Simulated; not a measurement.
**V_K in K2TiF6 (P-3m1): charge-transition levels and formation energies**

Aim: at which Fermi levels does V_K in K2TiF6 (P-3m1) change its charge? The model is a cell of 54 host atoms with 1 K taken out.

Calculated with an electronic-structure code; place-levels on PBEsol runs: charge-transition levels and formation energies with image-charge correction and potential alignment at the atomic sites.

### Step 1. Set-up

The cell holds 53 atoms: 11 K, 6 Ti and 36 F. Its edges and angles: a = 9.892 Å, b = 9.892 Å, c = 9.271 Å, α = 90.0°, β = 90.0°, γ = 120.0°. It derives from K2TiF6 (space group P-3m1). Nearest the centre at fractional (0.667, 0.667, 0.650): F44 at 2.81 Å, F37 at 2.81 Å, F41 at 2.81 Å, F51 at 2.88 Å, F50 at 2.88 Å, F46 at 2.88 Å, F47 at 2.88 Å, F49 at 2.88 Å.

The host's dielectric constants go in as inputs: (2.35, 2.35, 2.30) for the electrons alone, (9.46, 9.46, 10.69) with the ions, from a response run on this crystal (DFPT, PBEsol) at that run's own cell.

The cell's shortest repeat is 9.3 Å.

### Step 2. What was run first

Levels follow from differences of total energies between charge states, each relaxed by itself.

Random displacements of about 0.05 Å break the site symmetry at the start, so that the relaxation can reach a distorted minimum if there is one. Forces are taken at one point at (¼, ¼, ¼). The cell holds 1 electron more than the neutral one, with a uniform background that keeps it neutral on the whole.

The sampling was tested on the host first: at the k-points planned (1x1x1 shifted 0.25 0.25 0.25) its energy lies 0.000 eV an atom from the dense-mesh value, under the bound of 0.02 eV set for this test; that bounds the host's error, not the defect's.

One state's input; the others differ in charge, spin, start and seed, and in occupations where the table says so.

qm1.relax/input.yaml

```yaml
crystal:
  lattice:
    - [8.56710139, 4.94621829, 0.0]
    - [-8.56710139, 4.94621829, 0.0]
    - [0.0, 0.0, 9.27079575]
  atoms:
    - { symbol: K, position: [0.0, 0.66666667, 0.34990606] }
    - { symbol: K, position: [0.33333333, 0.33333333, 0.34990606] }
    - { symbol: K, position: [0.66666667, 0.0, 0.34990606] }
[... 7 atom lines left out ...]
    - { symbol: F, position: [0.49040457, 0.66666667, 0.38727706] }
[... 3 atom lines left out ...]
    - { symbol: F, position: [0.66666667, 0.49040457, 0.38727706] }
[... 2 atom lines left out ...]
    - { symbol: F, position: [0.84292877, 0.84292877, 0.38727706] }
[... 9 atom lines left out ...]
    - { symbol: K, position: [0.0, 0.66666667, 0.84990606] }
    - { symbol: K, position: [0.33333333, 0.33333333, 0.84990606] }
    - { symbol: K, position: [0.66666667, 0.0, 0.84990606] }
[... 2 atom lines left out ...]
    - { symbol: Ti, position: [0.0, 0.0, 0.5] }
    - { symbol: Ti, position: [0.33333333, 0.66666667, 0.5] }
    - { symbol: Ti, position: [0.66666667, 0.33333333, 0.5] }
[... 1 atom line left out ...]
    - { symbol: F, position: [0.49040457, 0.66666667, 0.88727706] }
[... 3 atom lines left out ...]
    - { symbol: F, position: [0.66666667, 0.49040457, 0.88727706] }
[... 2 atom lines left out ...]
    - { symbol: F, position: [0.84292877, 0.84292877, 0.88727706] }
[... 1 atom line left out ...]
    - { symbol: F, position: [0.49040457, 0.8237379, 0.61272294] }
    - { symbol: F, position: [0.8237379, 0.49040457, 0.61272294] }
[... 1 atom line left out ...]
    - { symbol: F, position: [0.50959543, 0.33333333, 0.61272294] }
    - { symbol: F, position: [0.84292877, 0.0, 0.61272294] }
    - { symbol: F, position: [0.0, 0.84292877, 0.61272294] }
    - { symbol: F, position: [0.33333333, 0.50959543, 0.61272294] }
    - { symbol: F, position: [0.66666667, 0.1762621, 0.61272294] }
  host:
    repeats: [1, 1, 2]
    atoms:
      - { symbol: K, position: [0.0, 0.66666667, 0.69981213] }
      - { symbol: K, position: [0.33333333, 0.33333333, 0.69981213] }
      # ... 25 more atoms of the perfect host
total_charge: -1
basis:
  ecutwfc: 420
  xc_grid: 2
hamiltonian:
  xc: pbesol
kpoints:
  mp_grid: { grid: [1, 1, 1], shift: [0.25, 0.25, 0.25] }
scf:
  occupations: { method: fixed }
  max_iter: 100
output:
  forces: true
  charged_corrections:
    epsilon: [2.35, 2.35, 2.3]
    static_epsilon: [9.46, 9.46, 10.69]
    defect_position: [0.666667, 0.666667, 0.650094]
relax:
  f_tol: 0.02
  max_steps: 80
  random_displacement: { amplitude: 0.05, seed: 8944 }
checkpoint:
  write: "../qm1.relax.run"
  compress: false
  write_wavefunctions: true
  write_every: 100000
```

On the command line:

```bash
dft run input.yaml --threads 4 --pin off --max-ram 7536MiB --backend cpu --events-out ev --progress --plain --runs-dir out
```

Defect states can disperse in a cell of this size, so the energy is taken again at a 2×2×2 shifted mesh, on the relaxed structure.

The run of this state that the levels use, under PBEsol:

qm1.point/input.yaml

```yaml
crystal:
  checkpoint: "../qm1.relax.run"
  host: checkpoint
total_charge: -1
basis:
  ecutwfc: 420
  xc_grid: 2
hamiltonian:
  xc: pbesol
kpoints:
  mp_grid: { grid: [2, 2, 2], shift: [0.5, 0.5, 0.5] }
scf:
  occupations: { method: fermi_dirac, width: 0.01 }
  max_iter: 100
output:
  forces: true
  eigenvalues: true
  charged_corrections:
    epsilon: [2.35, 2.35, 2.3]
    static_epsilon: [9.46, 9.46, 10.69]
    defect_position: [0.666667, 0.666667, 0.650094]
  eigenstates: { localisation: true }
  populations: true
  band_densities: [{ bands: [v1, v1] }, { bands: [c1, c1] }]
  write_density: true
  write_potential: true
  volumetric_format: npy
checkpoint:
  read: "../qm1.relax.run"
  write: "../qm1.point.run"
  compress: false
  write_wavefunctions: false
  write_every: 100000
```

Relaxations under PBEsol at one point at (¼, ¼, ¼); times on 4 threads of Arm Neoverse N1, shared host:

| charge | moment (μB) | occupations | outcome | steps | largest displacement against the far atoms (Å) | time |
| --- | --- | --- | --- | --- | --- | --- |
| −1 | 0 | fixed | converged | 4 | 0.27 | 73 s |
| 0 | 1 | fixed | not converged | - | - | 3.9 min |
| 0 | 1 | fermi-dirac | converged | 6 | 0.26 | 7.9 min |
| +1 | 0 | fixed | not converged | - | - | 95 s |
| +1 | 0 | fermi-dirac | converged | 5 | 0.26 | 3 min |
| +1 | 2 | fixed | converged | 7 | 0.25 | 8.8 min |

Single points under PBEsol at a 2×2×2 shifted mesh; times on 4 threads of Arm Neoverse N1, shared host:

| charge | moment (μB) | occupations | outcome | time |
| --- | --- | --- | --- | --- |
| −1 | 0 | fermi-dirac | converged | 1.8 min |
| 0 | 1 | fermi-dirac | converged | 6 min |
| +1 | 0 | fermi-dirac | converged | 2.6 min |
| +1 | 2 | fermi-dirac | converged | 7.1 min |

Distances (Å) from the ideal centre to the nearest atoms after relaxation with PBEsol:

| charge | moment (μB) | 1. | 2. | 3. | 4. | 5. | 6. |
| --- | --- | --- | --- | --- | --- | --- | --- |
| −1 | 0 | F 2.88 | F 2.88 | F 2.89 | F 2.98 | F 2.98 | F 2.98 |
| 0 | 1 | F 2.89 | F 2.89 | F 2.89 | F 2.98 | F 2.98 | F 2.98 |
| +1 | 0 | F 2.89 | F 2.89 | F 2.90 | F 2.97 | F 2.97 | F 2.97 |
| +1 | 2 | F 2.89 | F 2.89 | F 2.91 | F 2.97 | F 2.97 | F 2.97 |

### Step 3. Placing the levels, PBEsol

A charged cell interacts with its images and the background, and its potential has another zero than the host's. place-levels removes the first by a point-charge model, screened by the static dielectric constant since the ions have relaxed around the charge, and the second by comparing potentials at atoms far from the defect.

The host is a run of the defect-free crystal in the same cutoffs, grids and k-points, so that basis and sampling errors cancel in part in the differences. Its band edges come from a run of the primitive cell that searches the zone for them. The host is run in a cell of 27 atoms on a matching mesh. Chemical potentials are energies per atom of K (bcc), run with the same functional and cutoff.

levels.point.yaml

```yaml
host:
  run: host.point.run
  levels_from: { run: edges.point.run }
states: [qm1.point.run, q0_M1.point.run, qp1.point.run, qp1_M2.point.run]
geometry_from:
  qm1.point.run: qm1.relax.run
  q0_M1.point.run: q0_M1.relax_smeared.run
  qp1.point.run: qp1.relax_smeared.run
  qp1_M2.point.run: qp1_M2.relax.run
  host.point.run: host.relax.run
chemical_potentials:
  K:
    energy: -1516.029766
    dataset: <sha256 of the dataset>
epsilon: [2.35, 2.35, 2.3]
static_epsilon: [9.46, 9.46, 10.69]
vertical:
  - { from: qm1.point.run, to: qm1.point_neutral.run }
  - { from: qp1.point.run, to: qp1.point_neutral.run }
  - { from: qp1_M2.point.run, to: qp1_M2.point_neutral.run }
```

On the command line:

```bash
dft place-levels levels.point.yaml -- --threads 4 --pin off --max-ram 7536MiB
```

Numbers of over 12 decimals in the logs are rounded to 6 here.

The program printed:

```text
[... repeated set-up lines and file paths are left out, and long positions are rounded to six places ...]
(+1/0) 0.000 eV above the valence edge (-0.074 eV without the band-filling correction), 5.007 eV under the conduction edge
(0/-1) 0.166 eV above the valence edge, 4.841 eV under the conduction edge
formation energy of charge +1: +6.994 eV with the Fermi level at the valence edge
formation energy of charge 0: +6.994 eV with the Fermi level at the valence edge
formation energy of charge -1: +7.160 eV with the Fermi level at the valence edge
vertical -1 to 0: no energy, since no alignment is typed
  the change from vertical[0].from (qm1.point.run) to vertical[0].to (qm1.point_neutral.run): by its potential at epsilon [2.35, 2.35, 2.3] it stands at 0.161 0.163 0.403, with an rms radius of about 6.0 Å (3.5 3.5 3.4 Å across the planes of the cell's [...]
vertical +1 to 0: no energy, since no alignment is typed
  the change from vertical[1].from (qp1.point.run) to vertical[1].to (qp1.point_neutral.run): by its potential at epsilon [2.35, 2.35, 2.3] it stands at 0.164 0.166 0.153, with an rms radius of about 6.3 Å (3.6 3.6 3.7 Å across the planes of the cell's [...]
vertical +1 to 0: no energy, since no alignment is typed
  the change from vertical[2].from (qp1_M2.point.run) to vertical[2].to (qp1_M2.point_neutral.run): by its potential at epsilon [2.35, 2.35, 2.3] it stands at 0.169 0.169 0.222, with an rms radius of about 6.2 Å (3.5 3.6 3.6 Å across the planes of the cell's [...]
  edges by pbesol of host.levels_from (edges.point.run), its mesh sampled to repeats of 27.81 Å (the valence edge +0.006 eV and the conduction edge -0.024 eV from those of the host's own run), gap 5.007 eV; the host is sampled to repeats of 19.78 Å
  the defect's cells are sampled to repeats of 19.78 Å, like sampling
  charge +1: -60406.3251 eV with its correction of -0.394 eV, at epsilon [9.46, 9.46, 10.69], aligned at sites: -0.6203 eV, mean over 32 atomic sites at or beyond 4.64 Å from the defect at [0.6667, 0.6667, 0.6501], with +0.000000 for the charge's moments and [...]
  states[3] (qp1_M2.point.run): levels filled in part (TS 0.024 eV): its energy is of no whole electron's
  charge 0: +0.000 eV for its dipole among its images, +0.000 omitted
  states[1] (q0_M1.point.run): levels filled in part (TS 0.018 eV): its energy is of no whole electron's
  charge -1: -60403.0152 eV with its correction of +0.539 eV, at epsilon [9.46, 9.46, 10.69], aligned at sites: -0.2685 eV, mean over 32 atomic sites at or beyond 4.64 Å from the defect at [0.6667, 0.6667, 0.6501], with +0.011817 for the charge's moments and [...]
  charge +1: states[2] (qp1.point.run) stands 0.050 eV higher, with a moment of 0.00 μB against 2.00
  states[2] (qp1.point.run): levels filled in part (TS 0.037 eV): its energy is of no whole electron's
  of states[3] (qp1_M2.point.run): it parts from the run at its places by a charge that spreads by about 3.6 Å along one vector (1.5 Å or more is wide), by its potential at epsilon [2.35, 2.35, 2.3], taken for that of held ions (one typed too small widens [...]
  of states[1] (q0_M1.point.run): its displacements don't fall off away from the defect: farther atoms stand 0.065 Å off the host's places. [...]
  of states[0] (qm1.point.run): it parts from the run at its places by a charge that spreads by about 3.5 Å along one vector (1.5 Å or more is wide), by its potential at epsilon [2.35, 2.35, 2.3], taken for that of held ions (one typed too small widens it), [...]
  of states[2] (qp1.point.run): it parts from the run at its places by a charge that spreads by about 3.6 Å along one vector (1.5 Å or more is wide), by its potential at epsilon [2.35, 2.35, 2.3], taken for that of held ions (one typed too small widens it), [...]
  of vertical[0].from (qm1.point.run): its displacements don't fall off away from the defect: farther atoms stand 0.063 Å off the host's places. [...]
  vertical[0].to (qm1.point_neutral.run): levels filled in part (TS 0.018 eV): its energy is of no whole electron's
  of vertical[0].to (qm1.point_neutral.run): its displacements don't fall off away from the defect: farther atoms stand 0.063 Å off the host's places. [...]
  vertical[1].from (qp1.point.run): levels filled in part (TS 0.037 eV): its energy is of no whole electron's
  of vertical[1].from (qp1.point.run): its displacements don't fall off away from the defect: farther atoms stand 0.066 Å off the host's places. [...]
  vertical[1].to (qp1.point_neutral.run): levels filled in part (TS 0.018 eV): its energy is of no whole electron's
  of vertical[1].to (qp1.point_neutral.run): its displacements don't fall off away from the defect: farther atoms stand 0.066 Å off the host's places. [...]
  vertical[2].from (qp1_M2.point.run): levels filled in part (TS 0.024 eV): its energy is of no whole electron's
  of vertical[2].from (qp1_M2.point.run): its displacements don't fall off away from the defect: farther atoms stand 0.068 Å off the host's places. [...]
  vertical[2].to (qp1_M2.point_neutral.run): levels filled in part (TS 0.017 eV): its energy is of no whole electron's
  of vertical[2].to (qp1_M2.point_neutral.run): its displacements don't fall off away from the defect: farther atoms stand 0.068 Å off the host's places. [...]
```

Elapsed: 0.76 s, on 4 threads of Arm Neoverse N1, shared host.

Under PBEsol the gap is 5.01 eV, (+1/0) 0.00 (with band filling), (0/−1) 0.17 eV.

(Part 1 of 2 ends here.)

[Logs are printed without paths, hosts, clocks, repeated set-up lines and the standing remarks that a program may print on its own settings, such as how far it seeks lower states.]

[Hosts, paths, dates, database ids (printed as entryN), source tags and the programs' standing remarks are cut or masked in the printed files.]

[Where a table of states has a column of steps, it counts the stored structures, which are thinned; the runs took as many ionic steps or more.]

[A defect's name tells the site on which it was built; relaxed atoms can leave that site.]

[For some hosts the program warned that the k-mesh of the response run may be too coarse for force constants and the static dielectric constant; such warnings are not shown here.]
